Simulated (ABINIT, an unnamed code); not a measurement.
## A GW run on TaAlO4 (Cmmm) in ABINIT, with inputs changed

Aim: change inputs of a GW run on TaAlO4 (Cmmm) and see what moves.

Method: LDA and many-body steps on it, plane waves, in ABINIT 10.8.3.

## 1. Starting point

The structure is orthorhombic, space group Cmmm (No. 65). Conventional cell: a = 6.449 Å, b = 6.560 Å, c = 3.014 Å, α = 90.00°, β = 90.00°, γ = 90.00°. Nearest to Ta lie 6 O at 1.99 to 2.00 Å. Nearest to Al lie 6 O at 1.95 to 1.96 Å. Nearest to O lie 2 Al at 1.95 Å and 1 Ta at 1.99 Å. Nearest to O lie 1 Al at 1.96 Å and 2 Ta at 2.00 Å. Farther neighbours and most contacts between anions are not listed.

The cell and positions are those that the Materials Project relaxed with its own functionals (PBE, PBE+U or r2SCAN), kept fixed. Spin-orbit coupling is left out unless a step names it.

## 2. Screening, 2×2×4 mesh, 62 bands, screening to 114.3 eV

This step: ABINIT 10.8.3; RPA screening on LDA, plane waves, norm-conserving pseudopotentials.

The RPA dielectric matrix is built and inverted for each q.

The input, run.abi:

```
acell 3*1.0 Angstrom
rprim 
  3.224356000000 -3.279989000000 0.000000000000
  3.224356000000 3.279989000000 0.000000000000
  0.000000000000 0.000000000000 3.013948000000
ntypat 3
znucl 73 13 8
natom 6
typat 1 2 3 3 3 3
xred 
  0.000000000000 0.000000000000 0.000000000000
  0.500000000000 0.500000000000 0.500000000000
  0.691802000000 0.691802000000 0.000000000000
  0.798437000000 0.201563000000 0.500000000000
  0.201563000000 0.798437000000 0.500000000000
  0.308198000000 0.308198000000 0.000000000000
pp_dirpath "pseudos"
pseudos "Ta.upf, Al.upf, O.upf"
ecut 36
ngkpt 2 2 4
nshiftk 1
shiftk 0 0 0
kptopt 1
chksymbreak 0
istwfk *1
occopt 1
irdwfk 1
optdriver 3
nband 62
ecuteps 4.2
inclvkb 2
awtr 1
symchi 1
indata_prefix "in"
outdata_prefix "out"
tmpdata_prefix "tmp"
```

On the command line:

```sh
$ OMP_NUM_THREADS=1 mpirun -n 4 abinit run.abi > log
```

The program printed:

```text
.Version 10.8.3 of ABINIT. v10.8.2 released Aug 2026.

 Symmetries : space group Cm m m (# 65); Bravais oC (1-face-center ortho.)
[... echo of the input left out ...]
== DATASET  1 ==================================================================
-   mpi_nproc: 4, omp_nthreads: 1 (-1 if OMP is not activated)

--- !DatasetInfo
iteration_state: {dtset: 1, }
dimensions: {natom: 6, nkpt: 9, mband: 62, nsppol: 1, nspinor: 1, nspden: 1, mpw: 4468, }
cutoff_energies: {ecut:  36.0, pawecutdg:  -1.0, }
electrons: {nelect:   4.00000000E+01, charge:   0.00000000E+00, occopt:   1.00000000E+00, tsmear:   1.00000000E-02, }

 SCREENING: Calculation of the susceptibility and dielectric matrices

 Based on a program developped by R.W. Godby, V. Olevano, G. Onida, and L. Reining.
 Incorporated in ABINIT by V. Olevano, G.-M. Rignanese, and M. Torrent.
.Using double precision arithmetic ; gwpc =  8

[... cell and pseudopotentials left out ...]
--------------------------------------------------------------------------------

 ==== K-mesh for the wavefunctions ====
 Number of points in the irreducible wedge :     9
[... list of points left out ...]
 Together with  8 symmetry operations and time-reversal symmetry
 yields    16 points in the full Brillouin Zone.

 ==== Q-mesh for the screening function ====
 Number of points in the irreducible wedge :     9
[... list of points left out ...]
 Together with  8 symmetry operations and time-reversal symmetry
 yields    16 points in the full Brillouin Zone.

 setmesh: FFT mesh size selected  =    32x   32x   24
          total number of points  =        24576

 vcoul_init : cutoff-mode = AUXILIARY_FUNCTION
 q-points for optical limit:   1
     1)      0.000010    0.000020    0.000030

- screening: taking advantage of time-reversal symmetry
- Maximum band index for partially occupied states nbvw = 20
- Remaining bands to be divided among processors   nbcw = 42
- Number of bands treated by each node ~10

 Number of electrons calculated from density =   40.0000; Expected =   40.0000
 average of density, n =  0.092978
 r_s =    1.3693
 omega_plasma =   29.4135 [eV]

 calculating chi0 at frequencies [eV] :
  1    0.000000E+00    0.000000E+00
  2    0.000000E+00    2.941350E+01

--------------------------------------------------------------------------------
  q-point number  1        q = ( 0.000000, 0.000000, 0.000000) [r.l.u.]
--------------------------------------------------------------------------------
[... chi0 elements left out ...]
 For q-point:  0.000010 0.000020 0.000030
  dielectric constant =   5.4632
  dielectric constant without local fields =   5.8556

  Average fulfillment of the sum rule on Im[epsilon] for q-point    1 :     43.72  [%]
[... wings left out ...]
  q-point number  2        q = ( 0.500000, 0.000000, 0.000000) [r.l.u.]
--------------------------------------------------------------------------------
[... chi0 elements left out ...]
  Average fulfillment of the sum rule on Im[epsilon] for q-point    2 :     56.78  [%]

 [... 7 further q-points ...]
```

Elapsed: 23 s, on 4 MPI ranks of Intel Xeon Platinum 8488C (Sapphire Rapids), shared host; peak memory 0.97 GiB.

This step gave:

| Item | Value |
| --- | --- |
| ε∞ with local fields, on this mesh, along the program's q direction | 5.463 |
| the same without local fields | 5.856 |
| plasma frequency | 29.41 eV |
| plane waves in the screening matrix | 181 |

Local fields lower ε∞ by 7 %. On a Γ-centred mesh this coarse the value itself is usually too large, while a short band sum pulls it down.

## 3. Base

The self-energy is evaluated for the states that the input lists, and the levels follow from it, in one-shot runs by the linearised quasiparticle equation.

This step: G0W0 on LDA, plane waves, norm-conserving pseudopotentials.

run.abi: that of step 2 with these lines changed.

```diff
@@ -27,8 +27,15 @@
 irdwfk 1
-optdriver 3
+optdriver 4
 nband 62
+gwcalctyp 0
+ecutsigx 36
+symsigma 1
+nkptgw 1
+kptgw 
+  0.0000000000 0.0000000000 0.0000000000
+bdgw 
+  19 22
 ecuteps 4.2
-inclvkb 2
-awtr 1
-symchi 1
+irdscr 1
+ppmodel 1
 indata_prefix "in"
```

The program printed:

```text
.Version 10.8.3 of ABINIT. v10.8.2 released Aug 2026.

 Symmetries : space group Cm m m (# 65); Bravais oC (1-face-center ortho.)
[... echo of the input left out ...]
== DATASET  1 ==================================================================
-   mpi_nproc: 4, omp_nthreads: 1 (-1 if OMP is not activated)

--- !DatasetInfo
iteration_state: {dtset: 1, }
dimensions: {natom: 6, nkpt: 9, mband: 62, nsppol: 1, nspinor: 1, nspden: 1, mpw: 4468, }
cutoff_energies: {ecut:  36.0, pawecutdg:  -1.0, }
electrons: {nelect:   4.00000000E+01, charge:   0.00000000E+00, occopt:   1.00000000E+00, tsmear:   1.00000000E-02, }

 SIGMA: Calculation of the GW corrections

 Based on a program developped by R.W. Godby, V. Olevano, G. Onida, and L. Reining.
 Incorporated in ABINIT by V. Olevano, G.-M. Rignanese, and M. Torrent.
.Using double precision arithmetic ; gwpc =  8

[... cell and pseudopotentials left out ...]
--------------------------------------------------------------------------------

 ==== K-mesh for the wavefunctions ====
 Number of points in the irreducible wedge :     9
[... list of points left out ...]
 Together with  8 symmetry operations and time-reversal symmetry
 yields    16 points in the full Brillouin Zone.

 ==== Q-mesh for screening function ====
 Number of points in the irreducible wedge :     9
[... list of points left out ...]
 Together with  8 symmetry operations and time-reversal symmetry
 yields    16 points in the full Brillouin Zone.

 vcoul_init : cutoff-mode = AUXILIARY_FUNCTION
 q-points for optical limit:   1
     1)      0.000010    0.000020    0.000030
 setmesh: FFT mesh size selected  =    48x   48x   32
          total number of points  =        73728

 Number of electrons calculated from density =   40.0000; Expected =   40.0000
 average of density, n =  0.092978
 r_s =    1.3693
 omega_plasma =   29.4135 [eV]

 === KS Band Gaps ===
  >>>> For spin  1
   Minimum direct gap =   1.7152 [eV], located at k-point      :   0.0000  0.0000  0.0000
   Fundamental gap    =   1.7152 [eV], Top of valence bands at :   0.0000  0.0000  0.0000
                                       Bottom of conduction at :   0.0000  0.0000  0.0000
 SIGMA fundamental parameters:
 PLASMON POLE MODEL  1
 number of plane-waves for SigmaX                 4431
 number of plane-waves for SigmaC and W            181
 number of plane-waves for wavefunctions          4431
 number of bands                                    62
 number of independent spin polarizations            1
 number of spinorial components                      1
 number of k-points in IBZ                           9
 number of q-points in IBZ                           9
 number of symmetry operations                       8
 number of k-points in BZ                           16
 number of q-points in BZ                           16
 number of frequencies for dSigma/dE                 9
 frequency step for dSigma/dE [eV]                0.25
 number of omega for Sigma on real axis              0
 max omega for Sigma on real axis  [eV]           0.00
 zcut for avoiding poles [eV]                     0.10

 EPSILON^-1 parameters (SCR file):
 dimension of the eps^-1 matrix on file            181
 dimension of the eps^-1 matrix used               181
 number of plane-waves for wavefunctions          4431
 number of bands                                    62
 number of q-points in IBZ                           9
 number of frequencies                               2
 number of real frequencies                          1
 number of imag frequencies                          1

 matrix elements of self-energy operator (all in [eV])

 Perturbative Calculation

--- !SelfEnergy_ee
iteration_state: {dtset: 1, }
kpoint     : [   0.000,    0.000,    0.000, ]
spin       : 1
KS_gap     :    1.715
QP_gap     :    3.635
Delta_QP_KS:    1.920
data: !SigmaeeData |
     Band     E0 <VxcDFT>   SigX SigC(E0)      Z dSigC/dE  Sig(E)    E-E0       E
       19   5.090 -20.555 -25.782   5.113   0.792  -0.263 -20.645  -0.090   4.999
       20   5.606 -20.128 -25.365   5.259   0.783  -0.277 -20.111   0.017   5.623
       21   7.321 -15.462  -9.539  -3.584   0.828  -0.208 -13.525   1.937   9.258
       22   9.624 -17.052 -10.495  -3.846   0.819  -0.221 -14.832   2.219  11.843

== END DATASET(S) ==============================================================
================================================================================

 -outvars: echo values of variables after computation  --------
           etotal      0.0000000000E+00
            nband          62
             nkpt           9
          spgroup          65
 [... the other variables as echoed above ...]

 Calculation completed.
```

Wall time 3.9 s (4 MPI ranks); peak memory 0.66 GiB; 15 s of CPU time.

Numbers from this step:

```
G0W0 gap on the points computed              : 3.635 eV
starting gap on the mesh                     : 1.715 eV
k of the valence top                         : 0, 0, 0
k of the conduction bottom                   : 0, 0, 0
Z at the valence top                         : 0.783
Z at the conduction bottom                   : 0.828
least direct G0W0 gap on the computed points : 3.635 eV
```

The gap on the mesh goes from 1.72 eV to 3.63 eV, a correction of +1.92 eV.

## 4. Exchange cutoff of one hartree

run.abi: that of step 3 with these lines changed.

```diff
@@ -30,3 +30,3 @@
 gwcalctyp 0
-ecutsigx 36
+ecutsigx 1
 symsigma 1
```

The program printed:

```text
.Version 10.8.3 of ABINIT. v10.8.2 released Aug 2026.

 Symmetries : space group Cm m m (# 65); Bravais oC (1-face-center ortho.)
[... echo of the input left out ...]
== DATASET  1 ==================================================================
-   mpi_nproc: 4, omp_nthreads: 1 (-1 if OMP is not activated)

--- !DatasetInfo
iteration_state: {dtset: 1, }
dimensions: {natom: 6, nkpt: 9, mband: 62, nsppol: 1, nspinor: 1, nspden: 1, mpw: 4468, }
cutoff_energies: {ecut:  36.0, pawecutdg:  -1.0, }
electrons: {nelect:   4.00000000E+01, charge:   0.00000000E+00, occopt:   1.00000000E+00, tsmear:   1.00000000E-02, }

 SIGMA: Calculation of the GW corrections

 Based on a program developped by R.W. Godby, V. Olevano, G. Onida, and L. Reining.
 Incorporated in ABINIT by V. Olevano, G.-M. Rignanese, and M. Torrent.
.Using double precision arithmetic ; gwpc =  8

[... cell and pseudopotentials left out ...]
--------------------------------------------------------------------------------

 ==== K-mesh for the wavefunctions ====
 Number of points in the irreducible wedge :     9
[... list of points left out ...]
 Together with  8 symmetry operations and time-reversal symmetry
 yields    16 points in the full Brillouin Zone.

 ==== Q-mesh for screening function ====
 Number of points in the irreducible wedge :     9
[... list of points left out ...]
 Together with  8 symmetry operations and time-reversal symmetry
 yields    16 points in the full Brillouin Zone.

 vcoul_init : cutoff-mode = AUXILIARY_FUNCTION
 q-points for optical limit:   1
     1)      0.000010    0.000020    0.000030
 setmesh: FFT mesh size selected  =    27x   27x   18
          total number of points  =        13122

 Number of electrons calculated from density =   40.0000; Expected =   40.0000
[...]
number of k-points in IBZ                           9
 number of q-points in IBZ                           9
 number of symmetry operations                       8
 number of k-points in BZ                           16
 number of q-points in BZ                           16
 number of frequencies for dSigma/dE                 9
 frequency step for dSigma/dE [eV]                0.25
 number of omega for Sigma on real axis              0
 max omega for Sigma on real axis  [eV]           0.00
 zcut for avoiding poles [eV]                     0.10

 EPSILON^-1 parameters (SCR file):
 dimension of the eps^-1 matrix on file            181
 dimension of the eps^-1 matrix used                19
 number of plane-waves for wavefunctions          4431
 number of bands                                    62
 number of q-points in IBZ                           9
 number of frequencies                               2
 number of real frequencies                          1
 number of imag frequencies                          1

 matrix elements of self-energy operator (all in [eV])

 Perturbative Calculation

--- !SelfEnergy_ee
iteration_state: {dtset: 1, }
kpoint     : [   0.000,    0.000,    0.000, ]
spin       : 1
KS_gap     :    1.715
QP_gap     :    1.339
Delta_QP_KS:   -0.376
data: !SigmaeeData |
     Band     E0 <VxcDFT>   SigX SigC(E0)      Z dSigC/dE  Sig(E)    E-E0       E
       19   5.090 -20.555 -15.803   3.942   0.843  -0.186 -13.226   7.329  12.418
       20   5.606 -20.128 -15.751   3.971   0.840  -0.191 -13.118   7.010  12.616
       21   7.321 -15.462  -4.030  -3.599   0.847  -0.181  -8.828   6.634  13.955
       22   9.624 -17.052  -4.133  -3.724   0.841  -0.189  -9.320   7.732  17.355

== END DATASET(S) ==============================================================
================================================================================

 -outvars: echo values of variables after computation  --------
           etotal      0.0000000000E+00
            nband          62
             nkpt           9
          spgroup          65
 [... the other variables as echoed above ...]

 Calculation completed.
```

It took 2.9 s on 4 MPI ranks; peak memory 0.14 GiB; 11 s of CPU time.

The run ended normally, though the input holds a fault or crude settings.

The fault put into this input: exchange cutoff of one hartree. It printed a gap of 1.34 eV, an artefact of the input.

## 5. The runs together

Times are wall times on 4 MPI ranks of Intel Xeon Platinum 8488C (Sapphire Rapids), shared host, good to a factor of about two. A run's time includes the screening step that it read.

| run | mesh | bands | screening cutoff (eV) | DFT gap (eV) | gap on the mesh (eV) | direct (eV) | ε∞ used | time |
| --- | --- | --- | --- | --- | --- | --- | --- | --- |
| base | 2×2×4 | 62 | 114.3 | 1.715 | 3.635 | 3.635 | 5.46 | 27 s |

## 6. Results

| Property | Result |
| --- | --- |
| base | 3.635 eV |
| known limits | not at the basis limit; no spin-orbit coupling; coarse k mesh |

In words: Bands and cutoff are finite, so the gap is not at the basis limit. The miss can reach some tenths of an eV and take either sign; the mesh is an error of its own. In the G0W0 run levels were corrected at 1 k point alone, so a gap called «on the mesh» is the least over those, and an edge elsewhere would be missed. The 2×2×4 mesh is coarse for this cell, which bears on the long-range parts of exchange and screening. The many-body steps are scalar-relativistic: spin-orbit coupling is not in them.

[Paths, hosts, dates, memory and timing lines, banners, echoed tables and standing remarks are left out of the program output.]

[Logs are printed without paths, hosts, clocks, repeated set-up lines and the standing remarks that a program may print on its own settings, such as how far it seeks lower states.]

[Runs of the session that timed out or met a known fault of the program may be left out.]

[Hosts, paths, dates, database ids (printed as entryN), source tags and the programs' standing remarks are cut or masked in the printed files.]

[G0W0 gaps are taken among the corrected bands and points alone; a level outside them can change the order at an edge.]

[Where the unnamed code stands beside ABINIT at settings called matched, ABINIT's density can come from a denser mesh and the files from another edition; pairs whose starting gaps differed by over 0.03 eV were left out, so agreement reads better than it is.]
